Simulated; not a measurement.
## The complex V_O-C_P in YPO4 (I4_1/amd) at charge +1

How does the lattice of YPO4 (I4_1/amd) respond to V_O-C_P at charge +1, and which states lie at the filling edge? The model is a cell of 48 host atoms with 1 site emptied and C put on another atom's site.

Method: plane-wave PAW DFT, PBEsol; relaxation and single points of a defect supercell at fixed charge in a uniform background.

Report form: the programs' logs are mostly left out.

### Step 1. Set-up

The cell holds 47 atoms: 8 Y, 7 P, 1 C and 31 O. Cell: a = 9.138 Å, b = 9.138 Å, c = 9.746 Å, α = 57.8°, β = 57.8°, γ = 64.5°. It derives from YPO4 (space group I4_1/amd). Nearest the centre at fractional (0.792, 0.379, 0.208): C12 at 0.77 Å, O27 at 1.88 Å, O36 at 1.98 Å, O43 at 1.98 Å, Y7 at 2.59 Å, Y3 at 3.02 Å, O20 at 3.05 Å, O30 at 3.05 Å. The cell carries charge +1.

Structure file:

```xyz
47
Lattice="0.0000 6.8917 6.0014 6.8917 0.0000 6.0014 6.8917 6.8917 0.0000" Properties=species:S:1:pos:R:3 pbc="T T T"
Y     0.0000    0.0000    0.0000
Y     3.4458    3.4458    3.0007
Y     6.8917    6.8917    6.0014
Y    10.3375   10.3375    9.0021
Y    10.3375    6.8917    4.5010
Y     6.8917    3.4458    7.5017
Y     3.4458    6.8917    4.5010
Y     6.8917   10.3375    7.5017
P     6.8917    3.4458    4.5010
P    10.3375    6.8917    7.5017
P     6.8917   10.3375    4.5010
C     3.4458    6.8917    7.5017
P     3.4458    3.4458    0.0000
P     6.8917    6.8917    3.0007
P     3.4458    3.4458    6.0014
P     6.8917    6.8917    9.0021
O     6.8917    5.6828    2.0330
O    10.3375    9.1286    5.0337
O     6.8917    5.6828    8.0343
O     3.4458    9.1286    5.0337
O    11.5464    6.8917    6.5340
O     1.2089    3.4458    3.5333
O     8.1006   10.3375    9.5347
O     5.6828    3.4458    3.5333
O     9.1286    6.8917    6.5340
O    12.5744   10.3375    9.5347
O     2.2369    6.8917    6.5340
O    10.3375    4.6547    5.0337
O     6.8917    8.1006    2.0330
O     3.4458    4.6547    5.0337
O     6.8917    8.1006    8.0343
O     9.1286    3.4458    6.9691
O     5.6828    6.8917    3.9684
O     9.1286   10.3375    6.9691
O     5.6828    6.8917    9.9698
O     3.4458    1.2089    2.4680
O     6.8917    4.6547    5.4687
O    10.3375    8.1006    8.4694
O     6.8917   11.5464    5.4687
O     6.8917    2.2369    5.4687
O     3.4458    5.6828    2.4680
O     6.8917    9.1286    5.4687
O    10.3375   12.5744    8.4694
O     8.1006    6.8917    3.9684
O     4.6547    3.4458    6.9691
O     8.1006    6.8917    9.9698
O     4.6547   10.3375    6.9691
```

Known beforehand: the electronic dielectric constant, (3.21, 3.21, 3.63), and the static one, (8.66, 8.66, 9.87), computed on the host (DFPT, PBEsol).

The cell's shortest repeat is 9.1 Å.

The run is spin-polarised, with the moment locked to 2 μB.

### Step 2. Relaxation, PBEsol

Each atom starts 0.05 Å or so off its site in a random direction: a symmetric start keeps its symmetry, and would miss off-centre moves and Jahn–Teller distortions. Forces are taken at the zone centre alone. The cell holds 1 electron fewer than the neutral one, with a uniform background that keeps it neutral on the whole. The moment is locked at 2 μB to get this spin state; other moments, where tried, are runs of their own.

qp1_M2.relax/input.yaml

```yaml
crystal:
  lattice:
    - [0.0, 6.89167327, 6.00136869]
    - [6.89167327, 0.0, 6.00136869]
    - [6.89167327, 6.89167327, 0.0]
  atoms:
    - { symbol: "Y", position: [0.0, 0.0, 0.0] }
    - { symbol: "Y", position: [0.25, 0.25, 0.25] }
    - { symbol: "Y", position: [0.5, 0.5, 0.5] }
    - { symbol: "Y", position: [0.75, 0.75, 0.75] }
    - { symbol: "Y", position: [0.125, 0.625, 0.875] }
    - { symbol: "Y", position: [0.375, 0.875, 0.125] }
    - { symbol: "Y", position: [0.625, 0.125, 0.375] }
    - { symbol: "Y", position: [0.875, 0.375, 0.625] }
    - { symbol: P, position: [0.125, 0.625, 0.375] }
    - { symbol: P, position: [0.375, 0.875, 0.625] }
    - { symbol: P, position: [0.625, 0.125, 0.875] }
    - { symbol: P, position: [0.875, 0.375, 0.125] }
    - { symbol: P, position: [0.0, 0.0, 0.5] }
    - { symbol: P, position: [0.25, 0.25, 0.75] }
    - { symbol: P, position: [0.5, 0.5, 0.0] }
    - { symbol: P, position: [0.75, 0.75, 0.25] }
[... 28 atom lines left out ...]
    - { symbol: O, position: [0.24291615, 0.4183316, 0.75708385] }
    - { symbol: O, position: [0.49291615, 0.6683316, 0.00708385] }
    - { symbol: O, position: [0.74291615, 0.9183316, 0.25708385] }
    - { symbol: O, position: [0.99291615, 0.1683316, 0.50708385] }
  supercell: [1, 1, 1]
  defects: [{ vacancy: 22 }, { substitution: { at: 11, symbol: C } }]
total_charge: 1
basis:
  ecutwfc: 420
  xc_grid: 2
hamiltonian:
  xc: pbesol
kpoints:
  mp_grid: { grid: [1, 1, 1] }
magnetization:
  spin_polarized: true
  initial_magnetization: 2
  spin_locking: { lock_magnetization: hard }
scf:
  occupations: { method: fixed }
  max_iter: 60
output:
  forces: true
  charged_corrections:
    epsilon: [3.21, 3.21, 3.63]
    static_epsilon: [8.66, 8.66, 9.87]
    defect_position: [0.791602, 0.378926, 0.208398]
relax:
  f_tol: 0.02
  max_steps: 80
  random_displacement: { amplitude: 0.05, seed: 9407 }
checkpoint:
  write: "../qp1_M2.relax.run"
  compress: false
  write_wavefunctions: true
  write_every: 100000
```

On the command line:

```console
dft run input.yaml --threads 2 --pin off --max-ram 3768MiB --backend cpu --events-out ev --progress --plain --runs-dir out
```

Elapsed: 1.7 min, on 2 threads of Arm Neoverse V2, shared host; peak memory 1.1 GiB; 3.3 min of CPU time.

Step by step:

```csv
step,energy less that of the first step (eV),largest force component (eV/Å)
1,0.0000,4.2534
2,-2.3899,3.1036
3,-3.3705,1.6196
4,-3.5131,1.9309
5,-3.6008,0.2355
6,-3.6091,0.0677
7,-3.6097,0.0314
8,-3.6098,0.0091
```

The atoms that moved most (Å, from the sites as typed, ahead of the random displacement, the mean shift of all atoms taken out):

```csv
atom,dx,dy,dz,length
C12,-0.181,0.000,0.091,0.203
O43,-0.058,0.097,-0.142,0.182
O36,-0.058,-0.097,-0.142,0.181
O27,0.081,0.000,0.104,0.132
Y3,0.088,0.000,0.000,0.088
O33,-0.006,0.000,0.077,0.077
O30,0.041,0.023,0.016,0.050
O20,0.041,-0.023,0.015,0.050
```

The largest force component ends at 0.0091 eV/Å, within the tolerance of 0.02 eV/Å. The energy fell by 3.61 eV, counted from the randomly displaced start.

The atoms nearest to the centre after the run:

```csv
atom,distance (Å)
C12,0.966
O27,1.776
O36,1.832
O43,1.832
Y7,2.592
O20,3.023
O30,3.024
Y3,3.105
```

### Step 3. Levels and charges at this geometry

This run also reports how far each state near the gap is spread, and the spin density at the nuclei.

qp1_M2.point/input.yaml

```yaml
crystal:
  checkpoint: "../qp1_M2.relax.run"
  host: checkpoint
total_charge: 1
basis:
  ecutwfc: 420
  xc_grid: 2
hamiltonian:
  xc: pbesol
kpoints:
  mp_grid: { grid: [1, 1, 1] }
magnetization:
  spin_polarized: true
  initial_magnetization: 2
  spin_locking: { lock_magnetization: hard }
scf:
  occupations: { method: fixed }
  max_iter: 60
output:
  forces: true
  eigenvalues: true
  charged_corrections:
    epsilon: [3.21, 3.21, 3.63]
    static_epsilon: [8.66, 8.66, 9.87]
    defect_position: [0.791602, 0.378926, 0.208398]
  eigenstates: { localisation: true }
  populations: true
  efg: {}
checkpoint:
  read: "../qp1_M2.relax.run"
  write: "../qp1_M2.point.run"
  compress: false
  write_wavefunctions: false
  write_every: 100000
```

The job ended after 18 s (2 threads; peak memory 0.99 GiB; 35 s of CPU time).

From eigenstates.tsv, first k-point; energies on the run's zero. The participation number counts the atoms that a state is spread over, of 47; bands count from 0.

```csv
spin,band,energy (eV),occupation,participation,largest share on,share
down,149,5.836,1.00,29.8,O26,0.05
down,150,5.880,1.00,21.1,O25,0.09
down,151,5.933,1.00,11.7,O32,0.12
down,152,5.939,1.00,13.1,O36,0.13
down,153,5.961,1.00,11.2,O24,0.12
down,154,6.227,1.00,22.9,O36,0.09
down,155,6.509,0.00,7.5,O27,0.22
down,156,10.677,0.00,7.0,C12,0.31
down,157,12.250,0.00,15.8,Y3,0.15
down,158,12.359,0.00,8.3,Y7,0.28
down,159,12.502,0.00,7.3,Y3,0.33
up,151,5.858,1.00,19.7,O36,0.09
up,152,5.868,1.00,13.1,O46,0.17
up,153,5.879,1.00,10.7,O34,0.11
up,154,5.906,1.00,10.4,O24,0.12
up,155,6.287,1.00,30.5,O33,0.04
up,156,9.601,1.00,5.7,C12,0.36
up,157,11.706,0.00,8.4,Y3,0.24
up,158,12.293,0.00,8.3,Y7,0.27
up,159,12.459,0.00,8.7,Y3,0.29
up,160,12.487,0.00,25.9,Y7,0.14
up,161,12.554,0.00,11.7,Y1,0.23
```

Under PBEsol at the zone centre alone, the highest filled state is spin up, spread over 6 of 47 atoms, and the lowest empty one, 3.09 eV below it, is spin down, spread over 7 of 47 atoms.

Löwdin populations of the atoms near the centre, and their excess over far atoms of the same element, which can also hold differences between inequivalent host sites (the log counts sites from 0):

```csv
atom,distance from the centre (Å),electrons,excess
C12,0.97,3.483,-
O27,1.78,6.378,-0.331
O36,1.83,6.393,-0.317
O43,1.83,6.393,-0.317
Y7,2.59,9.789,0.007
O20,3.02,6.712,0.003
O30,3.02,6.712,0.003
Y3,3.11,9.786,0.004
```

The largest moments in the atoms' spheres: O27 0.20, O36 0.19, O43 0.19, C12 0.12, Y7 0.02, O32 0.02 μB.

Isotropic hyperfine couplings from the contact spin densities (Fermi contact term with core polarisation, no dipolar part), the largest:

```csv
atom,isotope,distance from the centre (Å),contact spin density (e/Å³),A (MHz)
C12,13C,0.97,0.899,74.9
O36,17O,1.83,0.547,-24.6
O43,17O,1.83,0.547,-24.6
O27,17O,1.78,0.513,-23.1
Y3,89Y,3.11,0.774,-12.6
P10,31P,5.55,0.0660,8.9
P14,31P,4.54,0.0619,8.3
Y1,89Y,4.20,0.400,-6.5
O33,17O,3.40,0.0986,-4.4
O21,17O,5.54,0.0870,-3.9
```

### Step 4. A variation

The first relaxation is repeated from another random start, with a change in its input.

qp1_M2.try0/input.yaml

```yaml
crystal:
  lattice:
    - [0.0, 6.89167327, 6.00136869]
    - [6.89167327, 0.0, 6.00136869]
    - [6.89167327, 6.89167327, 0.0]
  atoms:
    - { symbol: "Y", position: [0.0, 0.0, 0.0] }
    - { symbol: "Y", position: [0.25, 0.25, 0.25] }
    - { symbol: "Y", position: [0.5, 0.5, 0.5] }
    - { symbol: "Y", position: [0.75, 0.75, 0.75] }
    - { symbol: "Y", position: [0.125, 0.625, 0.875] }
    - { symbol: "Y", position: [0.375, 0.875, 0.125] }
    - { symbol: "Y", position: [0.625, 0.125, 0.375] }
    - { symbol: "Y", position: [0.875, 0.375, 0.625] }
    - { symbol: P, position: [0.125, 0.625, 0.375] }
    - { symbol: P, position: [0.375, 0.875, 0.625] }
    - { symbol: P, position: [0.625, 0.125, 0.875] }
    - { symbol: P, position: [0.875, 0.375, 0.125] }
    - { symbol: P, position: [0.0, 0.0, 0.5] }
    - { symbol: P, position: [0.25, 0.25, 0.75] }
    - { symbol: P, position: [0.5, 0.5, 0.0] }
    - { symbol: P, position: [0.75, 0.75, 0.25] }
[... 28 atom lines left out ...]
    - { symbol: O, position: [0.24291615, 0.4183316, 0.75708385] }
    - { symbol: O, position: [0.49291615, 0.6683316, 0.00708385] }
    - { symbol: O, position: [0.74291615, 0.9183316, 0.25708385] }
    - { symbol: O, position: [0.99291615, 0.1683316, 0.50708385] }
  supercell: [1, 1, 1]
  defects: [{ vacancy: 22 }, { substitution: { at: 11, symbol: C } }]
total_charge: 1
basis:
  ecutwfc: 420
  xc_grid: 2
hamiltonian:
  xc: pbesol
kpoints:
  mp_grid: { grid: [1, 1, 1] }
magnetization:
  spin_polarized: true
  initial_magnetization: 2
  spin_locking: { lock_magnetization: hard }
scf:
  occupations: { method: fixed }
  max_iter: 60
output:
  forces: true
  charged_corrections:
    epsilon: [3.21, 3.21, 3.63]
    static_epsilon: [8.66, 8.66, 9.87]
    defect_position: [0.791602, 0.378926, 0.208398]
relax:
  f_tol: 0.1
  max_steps: 40
  random_displacement: { amplitude: 0.05, seed: 9503 }
```

Run time: 78 s. Hardware: 2 threads; peak memory 1 GiB.

What was changed: loose forces. The energy moves by 0.4 meV alone, so this change doesn't matter here.

From the caveats of place-levels on the PBEsol run of this state at the zone centre alone, each cut to its opening words:

- charge +1 (2 μB): how wide its charge is, is not read beside other atoms or cores, and a band state would take no correction
- charge +1 (2 μB): its only k-point is the zone centre, where a defect's energies can be off by tenths of an eV or more
- charge +1 (2 μB): its moments are held at its close (magnetization.spin_locking), by a field of 1.546 eV a Bohr magneton, and its energy and levels are of the state that this [...]
- charge +1 (2 μB): flagged: stability check not made

### Step 5. Results

* charge: +1
* total moment: 2.00 μB, locked in the input
* energy over the lowest state of this charge, uncorrected: 4.24 eV
* energy gained in the first finished relaxation of this state as set up: 3.61 eV, from the randomly displaced start
* largest displacement from the ideal sites: 0.20 Å
* atoms nearest to the centre: C 0.97, O 1.78, O 1.83, O 1.83, Y 2.59, O 3.02, O 3.02 Å
* correction by place-levels, image charge and alignment (PBEsol): -0.16 eV
* highest filled state at the first k-point: spin up, spread over 6 of 47 atoms
* lowest empty state at the first k-point: 3.09 eV below it, spin down, spread over 7 of 47 atoms
* largest contact hyperfine coupling: 75 MHz (13C, C12)

At charge +1 the cell relaxes by 3.61 eV from its start (a figure that depends in part on that start) in its first finished relaxation; after the last one (PBEsol) atoms stand up to 0.20 Å from the ideal sites; at the first k-point the highest filled state is spread over 6 of 47 atoms and the lowest empty one lies 3.09 eV below it. place-levels (PBEsol) holds charge +1 at 0 μB (lowest) and 2 μB (4.17 eV over the lowest), and puts (+2/+1) at 0.00 eV (with band filling) and (+1/0) at 4.12 eV above the valence top, with a gap of 6.08 eV. Another run of this charge, with another spin or start, lies 4.24 eV lower under PBEsol at the zone centre alone, so this is not the ground state. The energy fell by 3.610 eV from the randomly displaced start; against the sites as typed, C12 ends farthest off, by 0.20 Å, once the mean shift is taken out. Keep in mind: sampling at the zone centre alone can move energies of charged and open-shell states by tenths of an eV or more in cells of this size; PBEsol makes the gap too small and tends to spread out bound carriers.

[Logs are printed without paths, hosts, clocks, repeated set-up lines and the standing remarks that a program may print on its own settings, such as how far it seeks lower states.]

[Hosts, paths, dates, database ids (printed as entryN), source tags and the programs' standing remarks are cut or masked in the printed files.]

[A defect's name tells the site on which it was built; relaxed atoms can leave that site.]

[For some hosts the program warned that the k-mesh of the response run may be too coarse for force constants and the static dielectric constant; such warnings are not shown here.]
